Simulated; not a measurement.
# Te2Mo: what the settings do to the optical spectrum

Settings are changed, step by step, from a base run on Te2Mo.

Program: an electronic-structure code. Level of theory: DFT, PBE, plane-wave PAW, default files, scalar-relativistic, independent-particle optical response without local fields. Results are calculated unless marked as measured.

The experiments to compare with:

“Optical Constants of Several Multilayer Transition Metal Dichalcogenides Measured by Spectroscopic Ellipsometry in the 300–1700 nm Range: High Index, Anisotropy, and Hyperbolicity” (2022, pmc:9306003) reports for MoTe2, 2H, by spectroscopic ellipsometry (exfoliated thick multilayer flakes on Si): refractive index (in-plane n at 1550 nm) about 4.84.

### Step 1. The structure

It takes space group P6_3/mmc (No. 194, hexagonal). The conventional cell has a = 3.518 Å, b = 3.518 Å, c = 13.974 Å, α = 90.00°, β = 90.00°, γ = 120.00°. Nearest to Te lie 3 Mo at 2.72 Å. Nearest to Mo lie 6 Te at 2.72 Å. Farther neighbours and most contacts between anions are not listed.

As a file:

```cif
data_structure
_symmetry_space_group_name_H-M 'P6_3/mmc'
_symmetry_Int_Tables_number 194
_cell_length_a 3.5182
_cell_length_b 3.5182
_cell_length_c 13.9736
_cell_angle_alpha 90.000
_cell_angle_beta 90.000
_cell_angle_gamma 120.000
_cell_volume 149.79
loop_
_atom_site_label
_atom_site_type_symbol
_atom_site_symmetry_multiplicity
_atom_site_Wyckoff_symbol
_atom_site_fract_x
_atom_site_fract_y
_atom_site_fract_z
_atom_site_occupancy
Te1 Te 4 f 0.66667 0.33333 0.37900 1
Mo1 Mo 2 c 0.66667 0.33333 0.75000 1
```

### Step 2. Spectrum

With the density converged, the vertical transitions are summed over the zone.

File input.yaml:

```yaml
crystal:
  lattice:
    - [3.5182, 0.0, 0.0]
    - [-1.7591, 3.0468505756, 0.0]
    - [0.0, 0.0, 13.9736]
  atoms:
    - { symbol: Te, position: [0.6666666667, 0.3333333333, 0.379] }
    - { symbol: Te, position: [0.3333333333, 0.6666666667, 0.879] }
    - { symbol: Te, position: [0.6666666667, 0.3333333333, 0.121] }
    - { symbol: Te, position: [0.3333333333, 0.6666666667, 0.621] }
    - { symbol: Mo, position: [0.6666666667, 0.3333333333, 0.75] }
    - { symbol: Mo, position: [0.3333333333, 0.6666666667, 0.25] }
kpoints:
  mp_grid: { grid: [7, 7, 2] }
scf:
  occupations: { method: fixed }
hamiltonian:
  xc: pbe
  pseudopotentials: { kind: paw }
output:
  optics:
    e_range: [0, 20]
    de: 0.05
    sigma: 0.1
    nscf_kmesh: { grid: [9, 9, 2] }
    bands: { spectra_wanted_up_to: 20 }
```

On the command line:

```bash
$ dft run input.yaml --threads 4 --pin off --max-ram 8192MiB --backend cpu --events-out ev --progress --plain --runs-dir out
```

Numbers of over 12 decimals in the logs are rounded to 6 here.

Output:

```text
[...]
Crystal: 6 atoms, lattice volume = 149.789 Å³
Basis set: ecut = 420 eV, 2909 PW (Γ)
Bands: 56, of which v1, the nominal top of the filled ones, is band 46 counted from 1 (45 counted from 0)
[...]
Space group: P63/mmc (ITA 194), of the structure as read, at distance tolerance 5.3e-5 Å
k-points: 16 of 98
[...]
preconditioner: auto → Resta (q_TF=auto, 2.515 Å⁻¹)  ε∞=6.9  [insulator: Δε(μ)=0.848 eV  Ē_g=7.481 eV  n_scr=52 (ndim 8)  ℏωp=18.2 eV  f_vac=0.021  ε∞_Penn≈6.9]
[...]
SCF 1 converged in 10 iterations: F = -37833.393575 eV  dr2 = 9.05e-12
[...]
SCF converged after 10 iterations
Free energy (F): -37833.393575 eV
[...]
Fermi energy:    12.477793 eV
[...]
(head of the table of spectra)
# eps_inf(xx yy zz) = 20.974701 20.974701 14.247793
# eps_inf_bands = all
# eps_inf_summed_bands(xx yy zz) = 20.906889 20.906889 14.181090
# eps_inf_completed(xx yy zz) = 20.974701 20.974701 14.247793
# k_sum = mesh_cells
# eps2_relative_error = 0.0007
# eps_inf_relative_error = 0.0037
# f_sum_n_eff(xx yy zz) = 66.537432 66.537432 66.601882 of n_electrons = 92.000000
# f_sum_n_eff_momentum_only(xx yy zz) = 40.457555 40.457555 40.406994
# n_bands = 125
# n_bands_set_by = photon_energy
# valid_up_to_ev = 28.196426
# evaluated_top_ev = 91.850000
# all_electron_strengths = true
# band_completion = completed
# lanczos_steps = 14
# wanted_up_to_ev = 20.000000
# change_inside_cells = 0.0049 (estimated)
```

Run time: 80 s. Hardware: 4 threads of Intel Xeon 6975P-C (Granite Rapids), shared host; peak memory 2 GiB; 5.1 min of CPU time.

Numbers from this step:

* electronic dielectric constant ε∞, mean over x, y and z (by symmetry where fewer were run): 18.73
* absorption onset, first axis (α over 10⁴ cm⁻¹, or the direct gap if that lies higher): 1.041 eV
* main peak of Im epsilon, first axis: 2.563 eV
* photocurrent from vertical transitions in a film 500 nm thick on a perfect mirror (two passes), AM1.5G, no front reflection, all carriers collected: 45.81 mA/cm²
* least direct gap on the mesh: 1.041 eV
* bands summed: 125
* spectra valid up to: 28.20 eV
* program's estimate of the k-sum error in Im epsilon: 0.07 %
* electrons in the f-sum: 66.54

The Im ε has structure finer than the step of the table below, so its rows give means over 0.5 eV, whole bins alone (the curve runs from 0 to 19.1 eV). Peaks (eV: height): E ∥ x or y 1.75: 24.3, 2.55: 25.6, 3.30: 22.6, 8.50: 7.27; E ∥ z 2.05: 12.4, 3.95: 28.3, 4.65: 18.8, 6.30: 12.0.

Im ε against photon energy; means over each step:

```tsv
photon energy (eV)	E ∥ x or y	E ∥ z
0.5	0	0
1.0	2.24	0.0705
1.5	17.4	2.93
2.0	18.7	10.6
2.5	22.3	7.88
3.0	20.7	9.99
3.5	21.2	14.6
4.0	16.0	24.3
4.5	15.0	16.3
5.0	11.4	11.8
5.5	6.17	6.60
6.0	3.56	9.57
6.5	2.95	10.3
7.0	3.02	8.68
7.5	3.93	8.19
8.0	6.49	6.01
8.5	6.97	6.67
9.0	5.64	6.07
9.5	4.44	4.50
10.0	3.03	2.57
10.5	2.45	1.89
11.0	2.33	1.97
11.5	2.07	1.94
12.0	2.01	2.60
12.5	1.74	1.69
13.0	1.44	1.39
13.5	1.18	0.948
14.0	1.06	0.747
14.5	0.969	0.764
15.0	0.826	0.619
15.5	0.650	0.464
16.0	0.564	0.491
16.5	0.487	0.465
17.0	0.434	0.436
17.5	0.407	0.390
18.0	0.360	0.308
18.5	0.293	0.300
```

### Step 3. Spin-orbit coupling

Spin-orbit coupling splits p, d and f bands, most on heavy atoms, and doubles the states to solve for.

This step: DFT, PBE, plane-wave PAW, default files, with spin-orbit coupling, independent-particle optical response without local fields.

input.yaml, as its differences from that of step 2:

```diff
@@ -18,3 +18,6 @@
   xc: pbe
-  pseudopotentials: { kind: paw }
+  pseudopotentials: { kind: paw_fr }
+magnetization:
+  noncollinear: true
+  spin_orbit: true
 output:
```

Output:

```text
Engine: dft, x86_64-unknown-linux-gnu
Pseudopotentials: kind: paw_fr
Pseudopotential: Te, paw_fr, valence charge 16, recommended cutoff 420 eV (normal), Te.paw#standard-fr
Pseudopotential: Mo, paw_fr, valence charge 14, recommended cutoff 420 eV (normal), Mo.paw#standard-fr
Functional definition: PBE
  parameter kappa = 0.804
  parameter beta = 0.066725
  exchange = pbe_x(kappa = kappa, mu = beta*pi^2/3)
  correlation = pbe_c(beta = beta)
non-collinear run that drives no moment, with spin-orbit: no starting moment large enough to seed its density (crystal.atoms[].spin), no starting occupations that ask for one, no magnetisation constraint and no magnetic field, so the semilocal B_xc is pinned to zero
Crystal: 6 atoms, lattice volume = 149.789 Å³
Basis set: ecut = 420 eV, 2909 PW (Γ)
Bands: 112, of which v1, the nominal top of the filled ones, is band 92 counted from 1 (91 counted from 0)
Symmetry: 24 space group operations + 24 with time reversal
Magnetic group: BNS 194.264 (UNI 1494), of the structure as read, at distance tolerance 5.3e-5 Å
k-points: 16 of 98
Projection manifold: j_resolved (fully-relativistic pseudo-atomic orbitals)
Non-local potential: Te, projectors of the file, l = 0: 2, l = 1: 4, l = 2: 4, l = 3: 4
Non-local potential: Mo, projectors of the file, l = 0: 3, l = 1: 4, l = 2: 4, l = 3: 2
PAW form: soft (Blöchl's): semilocal exchange-correlation on the pseudo side does not see the compensation charge
PAW one-centre angular grid: Te, 590 points (default); XC on 64 Gauss nodes
PAW one-centre angular grid: Mo, 590 points (default); XC on 64 Gauss nodes
Initial density: superposition of atomic densities (chi_scale 0.1, normalization cell, long waves kept (reshape's long-wave potential 0.01 eV rms))
Initial wavefunctions: pseudopotential atomic-orbital guess
Functional: x = pbe(κ = 0.804, μ = 0.219515), c = pbe(β = 0.066725)
SCF iter   1: F=—  HF=-37848.035845 eV  |F-HF|=—  |Δ(HF+E_count)|=         —  Δρ=5.45e-2  dr2=6.40e0  dr2_m=0.00e0 (ungated)  ethr=3.10e-3  |M|=0.00e0 ∫|m|=0.00e0 μB  |m|>n=0.0e0 m-floor=0.0e0 τ_xc=0.0e0  β_m=0.30  ⟨swp⟩=4.8  Hψ=3488  notcnv=0  defer=234
preconditioner: auto → Resta (q_TF=auto, 2.515 Å⁻¹)  ε∞=6.3  [insulator: Δε(μ)=0.839 eV  Ē_g=7.887 eV  n_scr=52 (ndim 8)  ℏωp=18.2 eV  f_vac=0.007  ε∞_Penn≈6.3]
spin=Noncollinear: Resta preconditioning applied to the charge; magnetization (m_x, m_y, m_z) channels mix plain (no charge-response kernel on spin).
SCF iter   2: F=—  HF=-37846.980751 eV  |F-HF|=—  |Δ(HF+E_count)|=    1.06e0  Δρ=2.64e-2  dr2=1.51e0  dr2_m=0.00e0 (ungated)  ethr=3.10e-3  |M|=0.00e0 ∫|m|=0.00e0 μB  |m|>n=0.0e0 m-floor=0.0e0 τ_xc=0.0e0  β_m=0.38  ⟨swp⟩=2.4  Hψ=1226  notcnv=0  defer=218
SCF iter   3: F=—  HF=-37846.703935 eV  |F-HF|=—  |Δ(HF+E_count)|=   2.77e-1  Δρ=1.48e-2  dr2=5.93e-1  dr2_m=0.00e0 (ungated)  ethr=1.64e-3  |M|=0.00e0 ∫|m|=0.00e0 μB  |m|>n=0.0e0 m-floor=0.0e0 τ_xc=0.0e0  β_m=0.69  ⟨swp⟩=2.2  Hψ=965  notcnv=0  defer=238
SCF iter   4: F=—  HF=-37846.577987 eV  |F-HF|=—  |Δ(HF+E_count)|=   1.26e-1  Δρ=2.80e-3  dr2=1.50e-2  dr2_m=0.00e0 (ungated)  ethr=6.44e-4  |M|=0.00e0 ∫|m|=0.00e0 μB  |m|>n=0.0e0 m-floor=0.0e0 τ_xc=0.0e0  β_m=0.79  ⟨swp⟩=2.8  Hψ=1081  notcnv=0  defer=250
SCF iter   5: F=—  HF=-37846.577398 eV  |F-HF|=—  |Δ(HF+E_count)|=   5.89e-4  Δρ=6.73e-4  dr2=1.38e-3  dr2_m=0.00e0 (ungated)  ethr=1.63e-5  |M|=0.00e0 ∫|m|=0.00e0 μB  |m|>n=0.0e0 m-floor=0.0e0 τ_xc=0.0e0  β_m=0.89  ⟨swp⟩=2.6  Hψ=1103  notcnv=0  defer=256
SCF iter   6: F=—  HF=-37846.577827 eV  |F-HF|=—  |Δ(HF+E_count)|=   4.29e-4  Δρ=1.69e-4  dr2=7.16e-5  dr2_m=0.00e0 (ungated)  ethr=1.50e-6  |M|=0.00e0 ∫|m|=0.00e0 μB  |m|>n=0.0e0 m-floor=0.0e0 τ_xc=0.0e0  β_m=0.95  ⟨swp⟩=2.0  Hψ=1096  notcnv=0  defer=256
SCF iter   7: F=—  HF=-37846.577902 eV  |F-HF|=—  |Δ(HF+E_count)|=   7.49e-5  Δρ=4.81e-5  dr2=4.82e-6  dr2_m=0.00e0 (ungated)  ethr=7.78e-8  |M|=0.00e0 ∫|m|=0.00e0 μB  |m|>n=0.0e0 m-floor=0.0e0 τ_xc=0.0e0  β_m=0.97  ⟨swp⟩=2.0  Hψ=1078  notcnv=0  defer=248
SCF iter   8: F=—  HF=-37846.578000 eV  |F-HF|=—  |Δ(HF+E_count)|=   9.83e-5  Δρ=2.02e-5  dr2=8.38e-7  dr2_m=0.00e0 (ungated)  ethr=5.24e-9  |M|=0.00e0 ∫|m|=0.00e0 μB  |m|>n=0.0e0 m-floor=0.0e0 τ_xc=0.0e0  β_m=0.99  ⟨swp⟩=2.0  Hψ=1552  notcnv=0  defer=218
SCF iter   9: F=—  HF=-37846.578001 eV  |F-HF|=—  |Δ(HF+E_count)|=   6.91e-7  Δρ=5.08e-6  dr2=3.70e-8  dr2_m=0.00e0 (ungated)  ethr=9.10e-10  |M|=0.00e0 ∫|m|=0.00e0 μB  |m|>n=0.0e0 m-floor=0.0e0 τ_xc=0.0e0  β_m=0.99  ⟨swp⟩=2.0  Hψ=1430  notcnv=0  defer=218
SCF iter  10: F=—  HF=-37846.578001 eV  |F-HF|=—  |Δ(HF+E_count)|=   4.30e-8  Δρ=1.67e-6  dr2=1.02e-8  dr2_m=0.00e0 (ungated)  ethr=4.02e-11  |M|=0.00e0 ∫|m|=0.00e0 μB  |m|>n=0.0e0 m-floor=0.0e0 τ_xc=0.0e0  β_m=0.97  ⟨swp⟩=2.0  Hψ=1494  notcnv=0  defer=218
SCF iter  11: F=—  HF=-37846.578001 eV  |F-HF|=—  |Δ(HF+E_count)|=  5.24e-10  Δρ=3.77e-7  dr2=3.26e-10  dr2_m=0.00e0 (ungated)  ethr=1.11e-11  |M|=0.00e0 ∫|m|=0.00e0 μB  |m|>n=0.0e0 m-floor=0.0e0 τ_xc=0.0e0  β_m=0.97  ⟨swp⟩=2.0  Hψ=1014  notcnv=0  defer=218
SCF iter  12: F=-37846.578001 eV  HF=-37846.578001 eV  |F-HF|=7.28e-12  |Δ(HF+E_count)|=  8.00e-11  Δρ=7.60e-8  dr2=1.00e-11  dr2_m=0.00e0 (ungated)  ethr=1.00e-12  |M|=0.00e0 ∫|m|=0.00e0 μB  |m|>n=0.0e0 m-floor=0.0e0 τ_xc=0.0e0  ⟨swp⟩=13.3  Hψ=4805  notcnv=0
SCF 1 converged in 12 iterations: F = -37846.578001 eV  dr2 = 1.00e-11
[...]
NSCF: frozen V_eff on 24 k-points
```

It took 14 min on 4 threads; peak memory 4.9 GiB.

In the SCF lines HF is the Harris–Foulkes energy and dr2 the Hartree energy of the density residual, in eV; the loop may stop once dr2 is under the threshold and the program's other checks hold. Hψ counts applications of the Hamiltonian.

The run was cut off at the time limit after its SCF cycle had converged; no result of it is taken.

### Step 4. Summary of results

| Quantity | Value |
| --- | --- |
| electronic dielectric constant ε∞, mean over x, y and z (by symmetry where fewer were run) (independent particles) | 18.7 |
| absorption onset, first axis (α over 10⁴ cm⁻¹, or the direct gap if that lies higher) | 1.04 eV |
| main peak of Im epsilon, first axis | 2.56 eV |
| photocurrent from vertical transitions in a film 500 nm thick on a perfect mirror (two passes), AM1.5G, no front reflection, all carriers collected | 45.8 mA/cm² |

In words: Absorption passes 10⁴ cm⁻¹ from the direct gap on, 1.04 eV, in the infrared, so it absorbs across the visible. Excitons and phonon-assisted transitions are missing, and so are local fields; PBE gaps are as a rule too small, which pulls the onset down and ε∞ up. In the base run ε includes the program's bounded estimate of what the bands above those summed add. Spin-orbit coupling is left out of the base run although heavy atoms are present. Besides steps told in other documents, this task had 1 step that ran out of time; those not told in a step above aren't shown.

Computed beside measured:

| quantity | measured | PBE, no local fields |
| --- | --- | --- |
| refractive index (at 1550 nm) | 4.84 | 4.94 (+2.0 %) |

Measured values from pmc:9306003 (2022).

Verdict: The refractive index is off by +2.0 %: good agreement. No cell relaxation is part of this session.

[Logs are printed without paths, hosts, clocks, repeated set-up lines and the standing remarks that a program may print on its own settings, such as how far it seeks lower states.]

[Hosts, paths, dates, database ids (printed as entryN), source tags and the programs' standing remarks are cut or masked in the printed files.]
